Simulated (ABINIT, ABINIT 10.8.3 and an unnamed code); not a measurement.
**CsCdF3 (Pm-3m): Bethe-Salpeter spectra with ABINIT**

Wanted: excitons and ε₂ of CsCdF3 (Pm-3m), with cost.

Program: ABINIT 10.8.3 and the unnamed code. Level of theory: LDA and many-body steps on it, plane waves. Results are calculated unless marked as measured.

This is a report of a sequence of runs, with most program output left out.

## 1. The starting structure

The structure is cubic, space group Pm-3m (No. 221). Conventional cell: a = 4.487 Å, b = 4.487 Å, c = 4.487 Å, α = 90.00°, β = 90.00°, γ = 90.00°. Nearest to Cs lie 12 F at 3.17 Å. Cd has 6 F at 2.24 Å nearest. Nearest to F lie 2 Cd at 2.24 Å and 4 Cs at 3.17 Å. Farther neighbours and most contacts between anions are not listed.

Coordinates:

```cif
data_structure
_symmetry_space_group_name_H-M 'Pm-3m'
_symmetry_Int_Tables_number 221
_cell_length_a 4.4868
_cell_length_b 4.4868
_cell_length_c 4.4868
_cell_angle_alpha 90.000
_cell_angle_beta 90.000
_cell_angle_gamma 90.000
_cell_volume 90.33
loop_
_atom_site_label
_atom_site_type_symbol
_atom_site_symmetry_multiplicity
_atom_site_Wyckoff_symbol
_atom_site_fract_x
_atom_site_fract_y
_atom_site_fract_z
_atom_site_occupancy
Cs1 Cs 1 a 0.00000 0.00000 0.00000 1
Cd1 Cd 1 b 0.50000 0.50000 0.50000 1
F1 F 3 c 0.00000 0.50000 0.50000 1
```

The cell and positions are those that the Materials Project relaxed with its own functionals (PBE, PBE+U or r2SCAN), kept fixed. Spin-orbit coupling is left out unless a step names it.

## 2. Empty states on the mesh, 2×2×2 mesh, 75 bands

This step: ABINIT 10.8.3; DFT, LDA, plane waves, norm-conserving pseudopotentials.

The sums over transitions need many empty states on a uniform mesh; this step solves for them.

Contents of run.abi:

```
acell 3*1.0 Angstrom
rprim 
  4.486810680000 0.000000000000 0.000000000000
  0.000000000000 4.486810680000 0.000000000000
  0.000000000000 0.000000000000 4.486810680000
ntypat 3
znucl 55 48 9
natom 5
typat 1 2 3 3 3
xred 
  0.000000000000 0.000000000000 0.000000000000
  0.500000000000 0.500000000000 0.500000000000
  0.000000000000 0.500000000000 0.500000000000
  0.500000000000 0.000000000000 0.500000000000
  0.500000000000 0.500000000000 0.000000000000
pp_dirpath "pseudos"
pseudos "Cs.upf, Cd.upf, F.upf"
ecut 47
ngkpt 2 2 2
nshiftk 1
shiftk 0 0 0
kptopt 1
chksymbreak 0
iscf -2
irdden 1
istwfk *1
nband 75
nbdbuf 6
tolwfr 1e-09
nstep 60
prtvol 0
indata_prefix "in"
outdata_prefix "out"
tmpdata_prefix "tmp"
```

Command:

```sh
> OMP_NUM_THREADS=1 mpirun -n 4 abinit run.abi > log
```

On 4 MPI ranks of Arm Neoverse V2, shared host.

Numbers from this step:

```
gap                                                           : 3.083 eV
k of the valence top                                          : 0.5, 0.5, 0.5
k of the conduction bottom                                    : 0, 0, 0
least direct gap                                              : 4.172 eV
k points computed                                             : 4
lowest point of the top converged band, above the valence top : 29.98 eV
```

On this mesh the gap is 3.083 eV.

The density comes from a self-consistent run that is not shown.

## 3. Screening, 2×2×2 mesh, 69 bands, screening to 98 eV

The RPA dielectric matrix is built and inverted for each q.

This step: RPA screening on LDA, plane waves, norm-conserving pseudopotentials.

run.abi, as its differences from that of step 2:

```diff
@@ -23,10 +23,11 @@
 chksymbreak 0
-iscf -2
-irdden 1
 istwfk *1
-nband 75
-nbdbuf 6
-tolwfr 1e-09
-nstep 60
-prtvol 0
+occopt 1
+irdwfk 1
+optdriver 3
+nband 69
+ecuteps 3.6
+inclvkb 2
+awtr 1
+symchi 1
 indata_prefix "in"
```

This step gave:

```yaml
eps_infinity_with_local_fields_on_this_mesh_along_the_program_s_q_direction: 2.675
the_same_without_local_fields: 2.889
plasma_frequency: 27.63 eV
plane_waves_in_the_screening_matrix: 203
```

Local fields lower ε∞ by 7 %. On a Γ-centred mesh this coarse the value itself is usually too large, while a short band sum pulls it down.

## 4. Self-energy, 2×2×2 mesh, 69 bands, screening to 98 eV

The self-energy is evaluated for the states that the input lists, and the levels follow from it, in one-shot runs by the linearised quasiparticle equation.

This step: G0W0 on LDA, plane waves, norm-conserving pseudopotentials.

run.abi, as its differences from that of step 3:

```diff
@@ -26,8 +26,17 @@
 irdwfk 1
-optdriver 3
+optdriver 4
 nband 69
+gwcalctyp 0
+ecutsigx 47
+symsigma 1
+nkptgw 2
+kptgw 
+  0.5000000000 0.5000000000 0.5000000000
+  0.0000000000 0.0000000000 0.0000000000
+bdgw 
+  24 28
+  23 28
 ecuteps 3.6
-inclvkb 2
-awtr 1
-symchi 1
+irdscr 1
+ppmodel 1
 indata_prefix "in"
```

This step gave:

```
G0W0 gap on the points computed              : 6.565 eV
starting gap on the mesh                     : 3.083 eV
k of the valence top                         : 0.5, 0.5, 0.5
k of the conduction bottom                   : 0, 0, 0
least direct G0W0 gap on the computed points : 7.813 eV
```

The gap on the mesh goes from 3.08 eV to 6.57 eV, a correction of +3.48 eV.

The gap opens by 3.482 eV; the next steps shift the empty bands rigidly by 3.482 eV. The least direct G0W0 gap is 7.813 eV, so this shift leaves the direct transitions −0.16 eV off.

## 5. Excitons

Optical absorption needs the electron-hole interaction, solved here in a basis of vertical transitions on the mesh.

This step: Bethe-Salpeter equation on LDA with a scissors shift, plane waves, norm-conserving pseudopotentials.

run.abi, as its differences from that of step 4:

```diff
@@ -26,17 +26,17 @@
 irdwfk 1
-optdriver 4
-nband 69
-gwcalctyp 0
-ecutsigx 47
-symsigma 1
-nkptgw 2
-kptgw 
-  0.5000000000 0.5000000000 0.5000000000
-  0.0000000000 0.0000000000 0.0000000000
-bdgw 
-  24 28
-  23 28
+optdriver 99
+bs_calctype 1
+mbpt_sciss 3.482 eV
+bs_loband 9
+nband 28
+bs_exchange_term 1
+bs_coulomb_term 11
+bs_coupling 0
+bs_algorithm 1
+bs_freq_mesh 0 14 0.1 eV
+zcut 0.15 eV
 ecuteps 3.6
+ecutwfn 23.5
+inclvkb 2
 irdscr 1
-ppmodel 1
 indata_prefix "in"
```

This step gave:

```yaml
direct_gap_of_the_transition_levels: 7.655 eV
transitions_in_the_window: 408
first_strong_exciton_over_a_fiftieth_of_the_strongest_listed: 6.048 eV
lowest_state: 6.048 eV
binding_of_the_lowest_state_below_the_direct_gap: 1.606 eV
coulomb_term_of_one_mesh_cell: 1.703 eV
```

The binding is 0.94 times the screened Coulomb term of one mesh cell (1.70 eV), so it is not shown settled.

The lowest state lies at 6.048 eV, 1.606 eV under the direct gap.

Lines within 3 meV are set at the lowest of them, and the highest group, which the list may cut short, is left out. Lines of the exciton spectrum (strongest = 100):

| position (eV) | lines merged | oscillator strength, relative |
| --- | --- | --- |
| 6.048 | 3 | 100 |
| 6.384 | 3 | 0.0 |
| 7.684 | 2 | 21 |
| 7.692 | 1 | 9.1 |
| 8.263 | 3 | 0.0 |
| 8.284 | 3 | 0.0 |

The ε₂ has structure finer than the step of the table below, so its rows give means over 0.25 eV, whole bins alone (the curve runs from 0 to 13.9 eV). Peaks (eV: height): BSE 6.000: 4.25, 7.700: 1.51, 8.700: 2.70, 10.100: 3.72, 13.600: 3.77; no electron-hole interaction 7.700: 3.06, 9.300: 0.859, 10.500: 2.59, 11.600: 2.94, 11.900: 3.36, 12.900: 1.52; Kohn-Sham, no shift 4.200: 3.23, 7.000: 2.53, 8.100: 3.02, 8.400: 3.22, 11.600: 2.86, 12.400: 1.98, 13.500: 2.10.

Mean over the three Cartesian directions of q; broadening 0.15 eV; transition window only. Limits: finite bands, cutoff and mesh; d shell near the gap, gap tends to lie low; no spin-orbit coupling; coarse k mesh; exciton not shown settled in the k mesh. ε₂ against photon energy; means over each step:

| photon energy (eV) | BSE | no electron-hole interaction | Kohn-Sham, no shift |
| --- | --- | --- | --- |
| 0.25 | 8.9e-4 | 4.2e-4 | 0.00175 |
| 0.50 | 0.00177 | 8.3e-4 | 0.00353 |
| 0.75 | 0.00268 | 0.00125 | 0.00547 |
| 1.00 | 0.00361 | 0.00169 | 0.00753 |
| 1.25 | 0.00465 | 0.00211 | 0.00992 |
| 1.50 | 0.00573 | 0.0026 | 0.0127 |
| 1.75 | 0.00695 | 0.00310 | 0.0161 |
| 2.00 | 0.00830 | 0.00361 | 0.0204 |
| 2.25 | 0.00981 | 0.00418 | 0.0260 |
| 2.50 | 0.0115 | 0.00478 | 0.0339 |
| 2.75 | 0.0136 | 0.00545 | 0.0456 |
| 3.00 | 0.0159 | 0.00620 | 0.0648 |
| 3.25 | 0.0189 | 0.00696 | 0.100 |
| 3.50 | 0.0226 | 0.00790 | 0.181 |
| 3.75 | 0.0273 | 0.00891 | 0.433 |
| 4.00 | 0.0336 | 0.0101 | 1.64 |
| 4.25 | 0.0423 | 0.0115 | 2.37 |
| 4.50 | 0.0552 | 0.0131 | 0.712 |
| 4.75 | 0.0755 | 0.0151 | 0.266 |
| 5.00 | 0.111 | 0.0175 | 0.168 |
| 5.25 | 0.183 | 0.0206 | 0.157 |
| 5.50 | 0.373 | 0.0247 | 0.256 |
| 5.75 | 1.14 | 0.0302 | 0.644 |
| 6.00 | 3.54 | 0.0380 | 0.472 |
| 6.25 | 2.02 | 0.0499 | 0.254 |
| 6.50 | 0.571 | 0.0697 | 0.324 |
| 6.75 | 0.284 | 0.107 | 0.809 |
| 7.00 | 0.225 | 0.193 | 2.06 |
| 7.25 | 0.289 | 0.472 | 1.30 |
| 7.50 | 0.749 | 1.79 | 1.21 |
| 7.75 | 1.15 | 2.26 | 1.14 |
| 8.00 | 0.501 | 0.651 | 2.33 |
| 8.25 | 0.449 | 0.255 | 2.60 |
| 8.50 | 1.10 | 0.166 | 2.78 |
| 8.75 | 2.42 | 0.161 | 1.67 |
| 9.00 | 1.51 | 0.275 | 1.39 |
| 9.25 | 0.794 | 0.666 | 1.10 |
| 9.50 | 1.18 | 0.444 | 1.14 |
| 9.75 | 1.64 | 0.254 | 0.457 |
| 10.00 | 2.99 | 0.340 | 0.346 |
| 10.25 | 2.34 | 0.888 | 0.406 |
| 10.50 | 1.07 | 2.08 | 0.492 |
| 10.75 | 0.581 | 1.24 | 0.354 |
| 11.00 | 0.498 | 1.22 | 0.443 |
| 11.25 | 0.500 | 1.17 | 0.850 |
| 11.50 | 0.494 | 2.41 | 2.17 |
| 11.75 | 0.232 | 2.62 | 2.49 |
| 12.00 | 0.219 | 2.71 | 1.18 |
| 12.25 | 0.299 | 1.65 | 1.28 |
| 12.50 | 0.334 | 1.35 | 1.82 |
| 12.75 | 0.401 | 1.13 | 1.59 |
| 13.00 | 0.688 | 1.09 | 0.872 |
| 13.25 | 1.21 | 0.434 | 1.16 |
| 13.50 | 2.93 | 0.350 | 1.87 |
| 13.75 | 2.39 | 0.414 | 0.877 |

## 6. Triplet (no exchange term)

run.abi, as its differences from that of step 5:

```diff
@@ -29,5 +29,5 @@
 mbpt_sciss 3.482 eV
-bs_loband 9
-nband 28
-bs_exchange_term 1
+bs_loband 17
+nband 27
+bs_exchange_term 0
 bs_coulomb_term 11
@@ -35,3 +35,3 @@
 bs_algorithm 1
-bs_freq_mesh 0 14 0.1 eV
+bs_freq_mesh 0 12 0.1 eV
 zcut 0.15 eV
```

The lowest triplet lies at 6.025 eV; without spin-orbit coupling triplets are dark, so no spectrum is read.

## 7. Beyond Tamm-Dancoff

run.abi, as its differences from that of step 6:

```diff
@@ -31,5 +31,5 @@
 nband 27
-bs_exchange_term 0
+bs_exchange_term 1
 bs_coulomb_term 11
-bs_coupling 0
+bs_coupling 1
 bs_algorithm 1
```

This step gave:

```yaml
direct_gap_of_the_transition_levels: 7.655 eV
transitions_in_the_window: 144
lowest_state: 6.06 eV
binding_of_the_lowest_state_below_the_direct_gap: 1.595 eV
coulomb_term_of_one_mesh_cell: 1.703 eV
```

The binding is 0.94 times the screened Coulomb term of one mesh cell (1.70 eV), so it is not shown settled.

The lowest state lies at 6.060 eV, 1.595 eV under the direct gap.

Mean over the three Cartesian directions of q; broadening 0.15 eV; transition window only. Limits: finite bands, cutoff and mesh; d shell near the gap, gap tends to lie low; no spin-orbit coupling; coarse k mesh; exciton not shown settled in the k mesh. The ε₂ by photon energy; read off at these points:

| photon energy (eV) | BSE | no electron-hole interaction | Kohn-Sham, no shift |
| --- | --- | --- | --- |
| 0.00 | 0 | 0 | 0 |
| 0.30 | 8.0e-4 | 4.0e-4 | 0.0018 |
| 0.60 | 0.0016 | 7.7e-4 | 0.00367 |
| 1.00 | 0.0028 | 0.0013 | 0.00647 |
| 1.30 | 0.00377 | 0.0017 | 0.00903 |
| 1.60 | 0.00477 | 0.0021 | 0.0122 |
| 1.90 | 0.006 | 0.0026 | 0.0163 |
| 2.30 | 0.0079 | 0.00327 | 0.0245 |
| 2.60 | 0.0097 | 0.00387 | 0.0345 |
| 2.90 | 0.0119 | 0.00457 | 0.0514 |
| 3.20 | 0.0147 | 0.0053 | 0.0847 |
| 3.50 | 0.0183 | 0.0062 | 0.167 |
| 3.90 | 0.0254 | 0.00767 | 0.784 |
| 4.20 | 0.0336 | 0.00903 | 3.22 |
| 4.50 | 0.0465 | 0.0107 | 0.598 |
| 4.80 | 0.0690 | 0.0129 | 0.213 |
| 5.10 | 0.114 | 0.0157 | 0.139 |
| 5.50 | 0.305 | 0.0213 | 0.213 |
| 5.80 | 1.11 | 0.0277 | 0.823 |
| 6.10 | 4.09 | 0.0377 | 0.267 |
| 6.40 | 0.740 | 0.0551 | 0.210 |
| 6.80 | 0.224 | 0.110 | 0.710 |
| 7.10 | 0.186 | 0.239 | 1.65 |
| 7.40 | 0.329 | 0.870 | 0.926 |
| 7.70 | 1.31 | 3.05 | 0.762 |
| 8.00 | 0.371 | 0.551 | 1.45 |
| 8.40 | 0.377 | 0.171 | 2.90 |
| 8.70 | 1.58 | 0.139 | 1.18 |
| 8.80 | 2.05 | 0.148 | 1.10 |
| 9.00 | 1.20 | 0.228 | 0.994 |
| 9.30 | 0.509 | 0.837 | 0.285 |
| 9.60 | 1.06 | 0.255 | 0.132 |
| 10.00 | 1.53 | 0.253 | 0.121 |
| 10.20 | 2.06 | 0.477 | 0.142 |
| 10.30 | 1.96 | 0.785 | 0.0978 |
| 10.60 | 0.608 | 1.52 | 0.0521 |
| 10.90 | 0.318 | 0.977 | 0.0479 |
| 11.30 | 0.102 | 0.755 | 0.107 |
| 11.60 | 0.0651 | 1.71 | 0.422 |
| 11.90 | 0.0588 | 3.05 | 0.0915 |

## 8. Dielectric constant by perturbation theory

This step: unnamed code; DFT, LDA, linear response to an electric field, plane waves, PAW.

ε∞ sets how strongly the crystal screens. Perturbation theory gives it with local fields and without a sum over empty bands.

Contents of input.yaml:

```yaml
crystal:
  lattice:
    - [4.48681068, 0.0, 0.0]
    - [0.0, 4.48681068, 0.0]
    - [0.0, 0.0, 4.48681068]
  atoms:
    - { symbol: Cs, position: [0.0, 0.0, 0.0] }
    - { symbol: Cd, position: [0.5, 0.5, 0.5] }
    - { symbol: F, position: [0.0, 0.5, 0.5] }
    - { symbol: F, position: [0.5, 0.0, 0.5] }
    - { symbol: F, position: [0.5, 0.5, 0.0] }
kpoints:
  mp_grid: { grid: [6, 6, 6] }
hamiltonian:
  xc: lda
scf:
  occupations: { method: fixed }
dielectric: {}
```

Command:

```sh
> dft run input.yaml --threads 4 --pin off --max-ram 7372MiB --backend cpu --events-out ev --progress --plain --runs-dir out
```

The job ended after 7.5 s (4 threads; peak memory 0.67 GiB; 28 s of CPU time).

The field response gives a mean ε∞ of 2.72, which the model screening below takes as its input.

## 9. Model screening

This step: ABINIT 10.8.3; Bethe-Salpeter equation on LDA with a scissors shift, plane waves, norm-conserving pseudopotentials.

run.abi, as its differences from that of step 7:

```diff
@@ -29,9 +29,9 @@
 mbpt_sciss 3.482 eV
-bs_loband 17
-nband 27
+bs_loband 9
+nband 28
 bs_exchange_term 1
-bs_coulomb_term 11
-bs_coupling 1
-bs_algorithm 1
-bs_freq_mesh 0 12 0.1 eV
+bs_coulomb_term 21
+bs_coupling 0
+bs_algorithm 2
+bs_freq_mesh 0 14 0.1 eV
 zcut 0.15 eV
@@ -40,3 +40,6 @@
 inclvkb 2
-irdscr 1
+mdf_epsinf 2.72
+irdden 1
+bs_haydock_niter 300
+bs_haydock_tol -0.02 0
 indata_prefix "in"
```

Command:

```sh
> OMP_NUM_THREADS=1 mpirun -n 4 abinit run.abi > log
```

Numbers from this step:

```
direct gap of the transition levels : 7.655 eV
transitions in the window           : 408
Coulomb term of one mesh cell       : 1.674 eV
```

The ε₂ has structure finer than the step of the table below, so its rows give means over 0.25 eV, whole bins alone (the curve runs from 0 to 13.9 eV). Peaks (eV: height): BSE 6.100: 4.57, 7.700: 1.47, 8.800: 2.92, 10.100: 3.60, 13.600: 2.90; no electron-hole interaction 7.700: 3.06, 9.300: 0.859, 10.500: 2.59, 11.600: 2.94, 11.900: 3.36, 12.900: 1.52; Kohn-Sham, no shift 4.200: 3.23, 7.000: 2.53, 8.100: 3.02, 8.400: 3.22, 11.600: 2.86, 12.400: 1.98, 13.500: 2.10.

Mean over the three Cartesian directions of q; broadening 0.15 eV; transition window only. Limits: finite bands, cutoff and mesh; d shell near the gap, gap tends to lie low; no spin-orbit coupling; coarse k mesh; exciton not shown settled in the k mesh. ε₂ against photon energy; means over each step:

| photon energy (eV) | BSE | no electron-hole interaction | Kohn-Sham, no shift |
| --- | --- | --- | --- |
| 0.25 | 8.5e-4 | 4.2e-4 | 0.00175 |
| 0.50 | 0.00173 | 8.3e-4 | 0.00353 |
| 0.75 | 0.00261 | 0.00125 | 0.00547 |
| 1.00 | 0.00353 | 0.00169 | 0.00753 |
| 1.25 | 0.00451 | 0.00211 | 0.00992 |
| 1.50 | 0.00563 | 0.0026 | 0.0127 |
| 1.75 | 0.00677 | 0.00310 | 0.0161 |
| 2.00 | 0.00807 | 0.00361 | 0.0204 |
| 2.25 | 0.00951 | 0.00418 | 0.0260 |
| 2.50 | 0.0112 | 0.00478 | 0.0339 |
| 2.75 | 0.0132 | 0.00545 | 0.0456 |
| 3.00 | 0.0155 | 0.00620 | 0.0648 |
| 3.25 | 0.0183 | 0.00696 | 0.100 |
| 3.50 | 0.0218 | 0.00790 | 0.181 |
| 3.75 | 0.0263 | 0.00891 | 0.433 |
| 4.00 | 0.0323 | 0.0101 | 1.64 |
| 4.25 | 0.0405 | 0.0115 | 2.37 |
| 4.50 | 0.0526 | 0.0131 | 0.712 |
| 4.75 | 0.0714 | 0.0151 | 0.266 |
| 5.00 | 0.104 | 0.0175 | 0.168 |
| 5.25 | 0.168 | 0.0206 | 0.157 |
| 5.50 | 0.330 | 0.0247 | 0.256 |
| 5.75 | 0.940 | 0.0302 | 0.644 |
| 6.00 | 3.25 | 0.0380 | 0.472 |
| 6.25 | 2.35 | 0.0499 | 0.254 |
| 6.50 | 0.642 | 0.0697 | 0.324 |
| 6.75 | 0.298 | 0.107 | 0.809 |
| 7.00 | 0.223 | 0.193 | 2.06 |
| 7.25 | 0.263 | 0.472 | 1.30 |
| 7.50 | 0.618 | 1.79 | 1.21 |
| 7.75 | 1.22 | 2.26 | 1.14 |
| 8.00 | 0.580 | 0.651 | 2.33 |
| 8.25 | 0.433 | 0.255 | 2.60 |
| 8.50 | 0.942 | 0.166 | 2.78 |
| 8.75 | 2.41 | 0.161 | 1.67 |
| 9.00 | 1.66 | 0.275 | 1.39 |
| 9.25 | 0.785 | 0.666 | 1.10 |
| 9.50 | 1.02 | 0.444 | 1.14 |
| 9.75 | 1.56 | 0.254 | 0.457 |
| 10.00 | 2.73 | 0.340 | 0.346 |
| 10.25 | 2.52 | 0.888 | 0.406 |
| 10.50 | 1.29 | 2.08 | 0.492 |
| 10.75 | 0.645 | 1.24 | 0.354 |
| 11.00 | 0.531 | 1.22 | 0.443 |
| 11.25 | 0.460 | 1.17 | 0.850 |
| 11.50 | 0.542 | 2.41 | 2.17 |
| 11.75 | 0.252 | 2.62 | 2.49 |
| 12.00 | 0.196 | 2.71 | 1.18 |
| 12.25 | 0.251 | 1.65 | 1.28 |
| 12.50 | 0.304 | 1.35 | 1.82 |
| 12.75 | 0.353 | 1.13 | 1.59 |
| 13.00 | 0.589 | 1.09 | 0.872 |
| 13.25 | 0.967 | 0.434 | 1.16 |
| 13.50 | 2.20 | 0.350 | 1.87 |
| 13.75 | 2.32 | 0.414 | 0.877 |

## 10. Empty states on the mesh, 4×4×4 mesh, 42 bands

This step: DFT, LDA, plane waves, norm-conserving pseudopotentials.

run.abi, as its differences from that of step 9:

```diff
@@ -18,28 +18,15 @@
 ecut 47
-ngkpt 2 2 2
+ngkpt 4 4 4
 nshiftk 1
-shiftk 0 0 0
-kptopt 1
+shiftk 0.11 0.21 0.31
+kptopt 3
 chksymbreak 0
+iscf -2
+irdden 1
 istwfk *1
-occopt 1
-irdwfk 1
-optdriver 99
-bs_calctype 1
-mbpt_sciss 3.482 eV
-bs_loband 9
-nband 28
-bs_exchange_term 1
-bs_coulomb_term 21
-bs_coupling 0
-bs_algorithm 2
-bs_freq_mesh 0 14 0.1 eV
-zcut 0.15 eV
-ecuteps 3.6
-ecutwfn 23.5
-inclvkb 2
-mdf_epsinf 2.72
-irdden 1
-bs_haydock_niter 300
-bs_haydock_tol -0.02 0
+nband 42
+nbdbuf 4
+tolwfr 1e-09
+nstep 60
+prtvol 0
 indata_prefix "in"
```

This step gave:

- gap: 3.296 eV
- k of the valence top: -0.4725, -0.4475, -0.4225
- k of the conduction bottom: 0.0275, 0.0525, 0.0775
- least direct gap: 4.338 eV
- k points computed: 64
- lowest point of the top converged band, above the valence top: 14.16 eV

On this mesh the gap is 3.296 eV.

## 11. Denser, shifted k mesh (4×4×4)

This step: Bethe-Salpeter equation on LDA with a scissors shift, plane waves, norm-conserving pseudopotentials.

run.abi, as its differences from that of step 10:

```diff
@@ -23,10 +23,23 @@
 chksymbreak 0
-iscf -2
+istwfk *1
+occopt 1
+irdwfk 1
+optdriver 99
+bs_calctype 1
+mbpt_sciss 3.482 eV
+bs_loband 12
+nband 28
+bs_exchange_term 1
+bs_coulomb_term 21
+bs_coupling 0
+bs_algorithm 2
+bs_freq_mesh 0 14 0.1 eV
+zcut 0.15 eV
+ecuteps 3
+ecutwfn 23.5
+inclvkb 2
+mdf_epsinf 2.72
 irdden 1
-istwfk *1
-nband 42
-nbdbuf 4
-tolwfr 1e-09
-nstep 60
-prtvol 0
+bs_haydock_niter 300
+bs_haydock_tol -0.02 0
 indata_prefix "in"
```

Numbers from this step:

```yaml
direct_gap_of_the_transition_levels: 7.821 eV
transitions_in_the_window: 2688
coulomb_term_of_one_mesh_cell: 0.8368 eV
```

The ε₂ has structure finer than the step of the table below, so its rows give means over 0.5 eV, whole bins alone (the curve runs from 0 to 13.9 eV). Peaks (eV: height): BSE 6.90: 2.86, 8.10: 2.91, 11.00: 1.58; no electron-hole interaction 10.00: 1.73, 10.60: 1.49, 12.80: 1.97; Kohn-Sham, no shift 6.50: 1.74, 7.10: 1.48, 9.30: 1.96, 12.70: 2.38.

Mean over the three Cartesian directions of q; broadening 0.15 eV; transition window only. Limits: finite bands, cutoff and mesh; d shell near the gap, gap tends to lie low; no spin-orbit coupling; exciton not shown settled in the k mesh. The ε₂ by photon energy; means over each step:

| photon energy (eV) | BSE | no electron-hole interaction | Kohn-Sham, no shift |
| --- | --- | --- | --- |
| 0.5 | 0.00136 | 6.8e-4 | 0.0024 |
| 1.0 | 0.00280 | 0.00138 | 0.00496 |
| 1.5 | 0.00437 | 0.00212 | 0.00796 |
| 2.0 | 0.00620 | 0.00294 | 0.0118 |
| 2.5 | 0.00836 | 0.00382 | 0.0171 |
| 3.0 | 0.0111 | 0.00487 | 0.0257 |
| 3.5 | 0.0148 | 0.00608 | 0.0436 |
| 4.0 | 0.0200 | 0.00756 | 0.131 |
| 4.5 | 0.0279 | 0.00943 | 0.367 |
| 5.0 | 0.0415 | 0.0119 | 0.580 |
| 5.5 | 0.0692 | 0.0153 | 0.942 |
| 6.0 | 0.149 | 0.0203 | 1.48 |
| 6.5 | 0.790 | 0.0287 | 1.59 |
| 7.0 | 1.96 | 0.0470 | 1.33 |
| 7.5 | 1.58 | 0.142 | 1.16 |
| 8.0 | 2.29 | 0.373 | 0.960 |
| 8.5 | 1.32 | 0.592 | 1.25 |
| 9.0 | 0.892 | 0.964 | 1.60 |
| 9.5 | 0.736 | 1.50 | 1.76 |
| 10.0 | 0.662 | 1.58 | 1.08 |
| 10.5 | 0.943 | 1.34 | 0.661 |
| 11.0 | 1.37 | 1.14 | 0.489 |
| 11.5 | 0.778 | 0.968 | 0.433 |
| 12.0 | 0.674 | 1.26 | 0.811 |
| 12.5 | 0.630 | 1.62 | 1.94 |
| 13.0 | 0.578 | 1.74 | 1.82 |
| 13.5 | 0.547 | 1.06 | 0.915 |

[end of part 1 of 2]

[Paths, hosts, dates, memory and timing lines, banners, echoed tables and standing remarks are left out of the program output.]

[Logs are printed without paths, hosts, clocks, repeated set-up lines and the standing remarks that a program may print on its own settings, such as how far it seeks lower states.]

[Runs of the session that timed out or met a known fault of the program may be left out.]

[Hosts, paths, dates, database ids (printed as entryN), source tags and the programs' standing remarks are cut or masked in the printed files.]

[G0W0 gaps are taken among the corrected bands and points alone; a level outside them can change the order at an edge.]

[Where the unnamed code stands beside ABINIT at settings called matched, ABINIT's density can come from a denser mesh and the files from another edition; pairs whose starting gaps differed by over 0.03 eV were left out, so agreement reads better than it is.]
